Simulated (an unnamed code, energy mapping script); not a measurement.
# LiVS2: exchange couplings from total energies

Aim: the exchange couplings of LiVS2 from the energies of a few collinear orders, and the ordering temperature that they give.

Program: the unnamed code. Level of theory: PBEsol with U = 3.84 eV on V d, ortho-atomic projectors, k-point spacing 0.12 1/Å, standard search for lower states, broyden mixing with step 0.1; plane waves, U on orthogonalised atomic orbitals unless named otherwise, collinear spin, no spin–orbit coupling. Results are calculated unless marked as measured.

### Step 1. Starting point

Symmetry: P-3m1, No. 164, trigonal system. Conventional cell: a = 3.380 Å, b = 3.380 Å, c = 6.138 Å, α = 90.00°, β = 90.00°, γ = 120.00°. Nearest to Li lie 6 S at 2.54 Å. V has 6 S at 2.43 Å nearest. Nearest to S lie 3 V at 2.43 Å and 3 Li at 2.54 Å. Farther neighbours and most contacts between anions are not listed.

Structure file:

```cif
data_structure
_symmetry_space_group_name_H-M 'P 1'
_symmetry_Int_Tables_number 1
_cell_length_a 3.3803
_cell_length_b 3.3803
_cell_length_c 6.1381
_cell_angle_alpha 90.000
_cell_angle_beta 90.000
_cell_angle_gamma 120.000
_cell_volume 60.74
loop_
_atom_site_label
_atom_site_type_symbol
_atom_site_fract_x
_atom_site_fract_y
_atom_site_fract_z
_atom_site_occupancy
Li1 Li 0.00000 0.00000 0.50000 1
V2 V 0.00000 0.00000 0.00000 1
S3 S 0.33333 0.66667 0.23500 1
S4 S 0.66667 0.33333 0.76500 1
```

A Hubbard U penalises fractional filling of the shell. It raises the cost of virtual hops to the neighbours, so couplings that rest on such hops usually weaken. Settings are also changed on purpose: k-point spacing 0.12 1/Å, standard search for lower states, broyden mixing with step 0.1.

### Step 2. Which atoms carry moments

One run in the crystal's own cell, under PBE with U = 2.88 eV on V d, ortho-atomic projectors, shows which elements keep a moment. Transition or f elements with 0.3 μB or more enter the spin model; moments induced on other atoms do not.

Input file input.yaml:

```yaml
crystal:
  lattice:
    - [3.3803, 0.0, 0.0]
    - [-1.69015, 2.927425672, 0.0]
    - [0.0, 0.0, 6.1381]
  atoms:
    - { symbol: Li, position: [0.0, 0.0, 0.5] }
    - { symbol: V, position: [0.0, 0.0, 0.0], spin: 2.0 }
    - { symbol: S, position: [0.333333333, 0.666666667, 0.235] }
    - { symbol: S, position: [0.666666667, 0.333333333, 0.765] }
magnetization:
  spin_polarized: true
kpoints:
  mp_grid: { grid: [9, 9, 4] }
hamiltonian:
  xc: pbe
  hubbard:
    sites: [{ species: V, l: d, u_eff: 2.88 }]
    projectors: ortho-atomic
scf:
  occupations: { method: fermi_dirac, width: 0.05 }
output:
  eigenvalues: true
```

Command:

```bash
> dft run input.yaml --threads 4 --pin off --max-ram 8192MiB --backend cpu --events-out ev --progress --plain --runs-dir out
```

Numbers of over 12 decimals in the logs are rounded to 6 here.

The program printed:

```text
Engine: dft, aarch64-unknown-linux-gnu
Pseudopotentials: kind: paw
Pseudopotential: Li, paw, valence charge 3, recommended cutoff 420 eV (normal), Li.paw
Pseudopotential: V, paw, valence charge 13, recommended cutoff 420 eV (normal), V.paw
Pseudopotential: S, paw, valence charge 6, recommended cutoff 420 eV (normal), S.paw
Functional definition: PBE
  parameter kappa = 0.804
  parameter beta = 0.066725
  exchange = pbe_x(kappa = kappa, mu = beta*pi^2/3)
  correlation = pbe_c(beta = beta)
Crystal: 4 atoms, lattice volume = 60.740 Å³
Basis set: ecut = 420 eV, 1185 PW (Γ)
Bands: 19, of which v1, the nominal top of the filled ones, is band 14 counted from 1 (13 counted from 0)
Symmetry: 12 space group operations
Space group: P-3m1 (ITA 164), of the structure as read, at distance tolerance 3.9e-5 Å
Magnetic group: BNS 164.85 (UNI 1315), of the structure as read, at distance tolerance 3.9e-5 Å
k-points: 43 of 324
Non-local potential: Li, projectors of the file, l = 0: 3, l = 1: 2, l = 2: 1
Non-local potential: V, projectors of the file, l = 0: 3, l = 1: 2, l = 2: 3, l = 3: 1
Non-local potential: S, projectors of the file, l = 0: 2, l = 1: 2, l = 2: 2
PAW form: soft (Blöchl's): semilocal exchange-correlation on the pseudo side does not see the compensation charge
PAW one-centre angular grid: Li, 110 points (default); XC on 64 Gauss nodes
PAW one-centre angular grid: V, 590 points (default); XC on 64 Gauss nodes
PAW one-centre angular grid: S, 110 points (default); XC on 64 Gauss nodes
Initial density: superposition of atomic densities (chi_scale 0.1, normalization cell, long waves kept (reshape's long-wave potential 0.01 eV rms))
Starting moments: Σ|m| = 2 μB on 1 of 4 sites
Initial wavefunctions: pseudopotential atomic-orbital guess
Functional: x = pbe(κ = 0.804, μ = 0.219515), c = pbe(β = 0.066725)
SCF iter   1: F=—  HF=-4922.820359 eV  |F-HF|=—  |Δ(HF+E_count)|=         —  Δρ=4.21e-2 (↑4.21e-2 ↓2.38e-2)  dr2=2.58e0  dr2_m=1.93e-1  M=2.015 μB ∫|m|=2.738 μB  β_m=1.00  ethr=3.10e-3  ⟨swp⟩=5.0  Hψ=7271  notcnv=0
preconditioner: auto → Kerker (q_TF=auto, 2.398 Å⁻¹)  [metal: Δε(μ)=0.010 eV  Ē_g=7.836 eV  σ=0.050 eV  W_gap=0.05  n_scr=22 (ndim 8)  ℏωp=20.2 eV  f_vac=0.000  D(μ)=4.34/eV (n_scr^D=36)]
spin=Collinear: Kerker preconditioning applied to the charge; magnetization (m = ρ↑ − ρ↓) channel mixes plain (no charge-response kernel on spin).
SCF iter   2: F=—  HF=-4922.924741 eV  |F-HF|=—  |Δ(HF+E_count)|=   1.04e-1  Δρ=1.25e-2 (↑1.24e-2 ↓1.25e-2)  dr2=2.86e-1  dr2_m=1.39e-2  M=2.000 μB ∫|m|=2.683 μB  β_m=0.30  ethr=3.10e-3  ⟨swp⟩=2.8  Hψ=3657  notcnv=0  defer=43
[...]
SCF iter  17: F=—  HF=-4923.440740 eV  |F-HF|=—  |Δ(HF+E_count)|=   2.26e-5  Δρ=1.06e-4 (↑1.06e-4 ↓2.50e-5)  dr2=6.71e-6  dr2_m=1.24e-6  M=2.000 μB ∫|m|=2.201 μB  β_m=0.99  ethr=6.36e-8  ⟨swp⟩=2.1  Hψ=2055  notcnv=0  defer=43
SCF iter  18: F=-4923.440747 eV  HF=-4923.440747 eV  |F-HF|=1.09e-8  |Δ(HF+E_count)|=   7.72e-6  Δρ=4.98e-6 (↑4.98e-6 ↓1.74e-6)  dr2=8.49e-9  dr2_m=3.73e-9  M=2.000 μB ∫|m|=2.201 μB  ethr=3.57e-10  ⟨swp⟩=4.4  Hψ=5850  notcnv=0
SCF 1 converged in 18 iterations: F = -4923.440747 eV  dr2 = 8.49e-9
[...]
Symmetry: 4 space group operations
k-points: 95 of 324
[...]
Starting moments: Σ|m| = 2 μB on 1 of 4 sites; this step starts from the density that it was given
[...]
spin=Collinear: Resta preconditioning applied to the charge; magnetization (m = ρ↑ − ρ↓) channel mixes plain (no charge-response kernel on spin).
[...]
SCF 2 converged in 4 iterations: F = -4923.440747 eV  dr2 = 3.14e-8
an SCF along what the orbitals of the run's state read of its open shells (or to have them read: on a GPU, or by another smearing), with 8 of the crystal's symmetry operations given up (95 k-points in place of 43), reached no lower state that the run goes on to. This is no proof of a minimum
SCF converged after 18 iterations
Magnetization: 2.0000 μB (15.0000 up, 13.0000 down)
Absolute magnetization: 2.2023 μB (∫|ρ↑−ρ↓|, with the PAW one-centre terms)
Spin contamination: 0.0326 ħ² per cell (⟨S²⟩ above its minimum at these occupations)
Per-site moments (μB) at R_I (Å): [(0.00331024, 1.047996), (1.751776, 1.001065), (-0.037129, 1.001065), (-0.037129, 1.001065)]
Free energy (F): -4923.440747 eV
Harris-Foulkes:  -4923.440747 eV  (|F-HF|=1.09e-8)
Internal energy: -4923.440665 eV  (E = F + TS)
E sigma→0 (E₀):  -4923.440706 eV
Entropy (-TS):   -0.000082 eV (-0.021 meV/atom)
Fermi energy:    8.794225 eV
--- Per-component energies (eV) ---
  E_band       = -300.241917
  E_kinetic    = 575.054416
  E_local      = -1962.184144  (includes V_loc(G=0)·N_el)
  E_nonlocal   = -20.307780
  E_hartree    = 843.354786
  E_xc         = -337.467417
  E_vxc        = -356.761096  (∫ρ·V_xc dr)
  E_hubbard    = 1.824133  (on-site DFT+U / exact-exchange correction)
  E_vhub       = -1.564622  (the Hubbard potential's part of the band-sum identity)
  E_paw        = -2335.436895  (= ΣΔE_a)
  E_vpaw       = -221.185815  (= ΣTr[D̂ρ^β])
  E_aug_tail   = 0.000289  (compensation charges beyond the density's cutoff)
  E_ewald      = -1688.278053
  E_smearing   = -0.000082  (= −TS)
  E_closure    = -0.000000  (closes the sum)
  Σ components = -4923.440747   (vs F -4923.440747, Δ=0.00e0)
--- Band table (eV; the first three rows and the last of 86) ---
  k-point 0 ↑: bands = [... 10 lower, 6.6322, 6.6322, 7.3889, 8.4204, 8.4204, 8.9593, 11.4037, 11.4037, ... 1 higher]
  k-point 1 ↑: bands = [... 10 lower, 6.4648, 6.6239, 6.6239, 8.3875, 8.3875, 9.3057, 11.4739, 11.4739, ... 1 higher]
  k-point 2 ↑: bands = [... 10 lower, 5.6434, 6.6157, 6.6157, 8.3550, 8.3550, 9.4765, 11.5457, 11.5457, ... 1 higher]
  k-point 42 ↓: bands = [... 10 lower, 5.0538, 6.0231, 6.0231, 10.8672, 11.6224, 11.6224, 12.3135, 12.3135, ... 1 higher]
Occupation matrices written to <dir>
```

Elapsed: 11 s, on 4 threads of Arm Neoverse V1, shared host; peak memory 0.75 GiB; 41 s of CPU time.

Spin moment in the sphere by atom:

```tsv
atom	spin moment in the sphere (μB)
Li1	0.00
V2	1.75
S3	-0.04
S4	-0.04
```

The run ends ferromagnetic; V carries the moments.

### Step 3. Run 1 (parallel; cell A, 8 atoms)

Each cell gets its own parallel run on the same mesh, so that most of the mesh error cancels in the differences.

Input file input.yaml:

```yaml
crystal:
  lattice:
    - [3.3803, 0.0, 0.0]
    - [0.0, 5.854851344, 0.0]
    - [0.0, 0.0, 6.1381]
  atoms:
    - { symbol: Li, position: [0.0, 0.0, 0.5] }
    - { symbol: Li, position: [0.5, 0.5, 0.5] }
    - { symbol: V, position: [0.0, 0.0, 0.0], spin: 2.0 }
    - { symbol: V, position: [0.5, 0.5, 0.0], spin: 2.0 }
    - { symbol: S, position: [0.0, 0.333333334, 0.235] }
    - { symbol: S, position: [0.5, 0.833333333, 0.235] }
    - { symbol: S, position: [0.500000001, 0.166666666, 0.765] }
    - { symbol: S, position: [0.0, 0.666666667, 0.765] }
magnetization:
  spin_polarized: true
kpoints:
  mp_grid: { grid: [16, 9, 9] }
hamiltonian:
  xc: pbesol
  hubbard:
    sites: [{ species: V, l: d, u_eff: 3.84 }]
    projectors: ortho-atomic
scf:
  occupations: { method: fermi_dirac, width: 0.05 }
  lower_state_search: standard
  mixing: { algorithm: broyden, beta: 0.1 }
output:
  eigenvalues: true
```

The program printed:

```text
Engine: dft, aarch64-unknown-linux-gnu
Pseudopotentials: kind: paw
Pseudopotential: Li, paw, valence charge 3, recommended cutoff 420 eV (normal), Li.paw
Pseudopotential: V, paw, valence charge 13, recommended cutoff 420 eV (normal), V.paw
Pseudopotential: S, paw, valence charge 6, recommended cutoff 420 eV (normal), S.paw
Functional definition: PBEsol
  exchange = pbesol_x
  correlation = pbesol_c
Crystal: 8 atoms, lattice volume = 121.480 Å³
Basis set: ecut = 420 eV, 2377 PW (Γ)
Bands: 38, of which v1, the nominal top of the filled ones, is band 28 counted from 1 (27 counted from 0)
Symmetry: 8 space group operations
Space group: P-3m1 (ITA 164), of the structure as read, at distance tolerance 5.0e-5 Å
Magnetic group: BNS 164.85 (UNI 1315), of the structure as read, at distance tolerance 5.0e-5 Å
k-points: 369 of 1296
Non-local potential: Li, projectors of the file, l = 0: 3, l = 1: 2, l = 2: 1
Non-local potential: V, projectors of the file, l = 0: 3, l = 1: 2, l = 2: 3, l = 3: 1
Non-local potential: S, projectors of the file, l = 0: 2, l = 1: 2, l = 2: 2
PAW form: soft (Blöchl's): semilocal exchange-correlation on the pseudo side does not see the compensation charge
PAW frozen core: V, regenerated for the run's functional, and the local potential with it (the file was generated under x = pbe(κ = 0.804, μ = 0.219515), c = pbe(β = 0.066725))
PAW frozen core: S, regenerated for the run's functional, and the local potential with it (the file was generated under x = pbe(κ = 0.804, μ = 0.219515), c = pbe(β = 0.066725))
PAW one-centre angular grid: Li, 110 points (default); XC on 64 Gauss nodes
PAW one-centre angular grid: V, 590 points (default); XC on 64 Gauss nodes
PAW one-centre angular grid: S, 110 points (default); XC on 64 Gauss nodes
Initial density: superposition of atomic densities (chi_scale 0.1, normalization cell, long waves kept (reshape's long-wave potential 0.01 eV rms))
Starting moments: Σ|m| = 4 μB on 2 of 8 sites
Initial wavefunctions: pseudopotential atomic-orbital guess
Functional: x = pbesol(κ = 0.804, μ = 0.123457), c = pbesol(β = 0.046)
SCF iter   1: F=—  HF=-9717.822151 eV  |F-HF|=—  |Δ(HF+E_count)|=         —  Δρ=4.14e-2 (↑4.14e-2 ↓2.12e-2)  dr2=4.37e0  dr2_m=4.41e-1  M=4.021 μB ∫|m|=5.702 μB  β_m=1.00  ethr=3.10e-3  ⟨swp⟩=7.6  Hψ=115862  notcnv=0  defer=15
preconditioner: auto → Kerker (q_TF=auto, 2.398 Å⁻¹)  [metal: Δε(μ)=0.000 eV  Ē_g=7.932 eV  σ=0.050 eV  W_gap=0.00  n_scr=38 (ndim 8)  ℏωp=20.2 eV  f_vac=0.000  D(μ)=8.26/eV (n_scr^D=86)]
spin=Collinear: Kerker preconditioning applied to the charge; magnetization (m = ρ↑ − ρ↓) channel mixes plain (no charge-response kernel on spin).
[...]
Symmetry: 4 space group operations
[...]
Starting moments: Σ|m| = 4 μB on 2 of 8 sites; this step starts from the density that it was given
[...]
spin=Collinear: Resta preconditioning applied to the charge; magnetization (m = ρ↑ − ρ↓) channel mixes plain (no charge-response kernel on spin).
[...]
SCF 2 converged in 4 iterations: F = -9719.503405 eV  dr2 = 7.30e-9
WARN: the run takes no state from an SCF along what the orbitals of the run's state read of its open shells (or to have them read: on a GPU, or by another smearing), with 4 of the crystal's symmetry operations given up: the memory left no room for the minimisation of its SCF, so that no field was tried
[...]
spin=Collinear: Resta preconditioning applied to the charge; magnetization (m = ρ↑ − ρ↓) channel mixes plain (no charge-response kernel on spin).
[...]
an SCF along what the orbitals of the run's state read of its open shells (or to have them read: on a GPU, or by another smearing), with 4 of the crystal's symmetry operations given up, reached no lower state that the run goes on to. This is no proof of a minimum
[...]
spin=Collinear: Kerker preconditioning applied to the charge; magnetization (m = ρ↑ − ρ↓) channel mixes plain (no charge-response kernel on spin).
[...]
spin-set hold was let go at iteration 30 (at or past its limit, not by a criterion on the site moments or on the charge that they waited for): the magnetisation degrees of freedom join the quasi-Newton model from the next iteration; the mixer history was flushed
[...]
Step cancelled. What follows is not a result of the run: it is the report of the last solve that finished, which converged after 4 SCF iterations.
Magnetization: 4.0000 μB (30.0000 up, 26.0000 down)
Absolute magnetization: 4.5288 μB (∫|ρ↑−ρ↓|, with the PAW one-centre terms)
Spin contamination: 0.0847 ħ² per cell (⟨S²⟩ above its minimum at these occupations)
Per-site moments (μB) at R_I (Å): [(0.00132373, 1.047996), (0.00132373, 1.047996), (1.788584, 1.001065), (1.788584, 1.001065), (-0.051940, 1.001065), (-0.051940, 1.001065), (-0.051940, 1.001065), (-0.051940, 1.001065)]
Free energy (F): -9719.503405 eV
Harris-Foulkes:  -9719.503405 eV  (|F-HF|=5.87e-9)
Internal energy: -9719.503384 eV  (E = F + TS)
E sigma→0 (E₀):  -9719.503394 eV
Entropy (-TS):   -0.000021 eV (-0.003 meV/atom)
Fermi energy:    8.817180 eV
--- Per-component energies (eV) ---
  E_band       = -602.728910
  E_kinetic    = 1147.911896
  E_local      = -3922.211235  (includes V_loc(G=0)·N_el)
  E_nonlocal   = -36.924993
  E_hartree    = 1681.375976
  E_xc         = -667.940559
  E_vxc        = -710.942302  (∫ρ·V_xc dr)
  E_hubbard    = 4.700231  (on-site DFT+U / exact-exchange correction)
  E_vhub       = -4.403836  (the Hubbard potential's part of the band-sum identity)
  E_paw        = -4550.406313  (= ΣΔE_a)
  E_vpaw       = -438.910971  (= ΣTr[D̂ρ^β])
  E_aug_tail   = 0.000565  (compensation charges beyond the density's cutoff)
  E_ewald      = -3376.556106
  E_core_change = 0.547155  (= ΣΔE_core)
  E_smearing   = -0.000021  (= −TS)
  E_closure    = 0.000000  (closes the sum)
  Σ components = -9719.503405   (vs F -9719.503405, Δ=0.00e0)
End of that report.
Error: SIGTERM received: cancelled by the caller after 43 completed SCF iterations
```

Elapsed: 12 min, on 4 threads; peak memory 7 GiB.

The run was stopped unfinished when the time set aside for it ran out, so what it printed is not taken as a result.

(Part 1 of 2 ends here.)

[Logs and program files are shortened in this print: banners, set-up blocks, solver, clock and traceback lines can be left out without a mark of their own.]

[Logs are printed without paths, hosts, clocks, repeated set-up lines and the standing remarks that a program may print on its own settings, such as how far it seeks lower states.]

[Hosts, paths, dates, database ids (printed as entryN), source tags and the programs' standing remarks are cut or masked in the printed files.]

[Where a cell is said to come from a database of computed structures, the database is the Materials Project.]
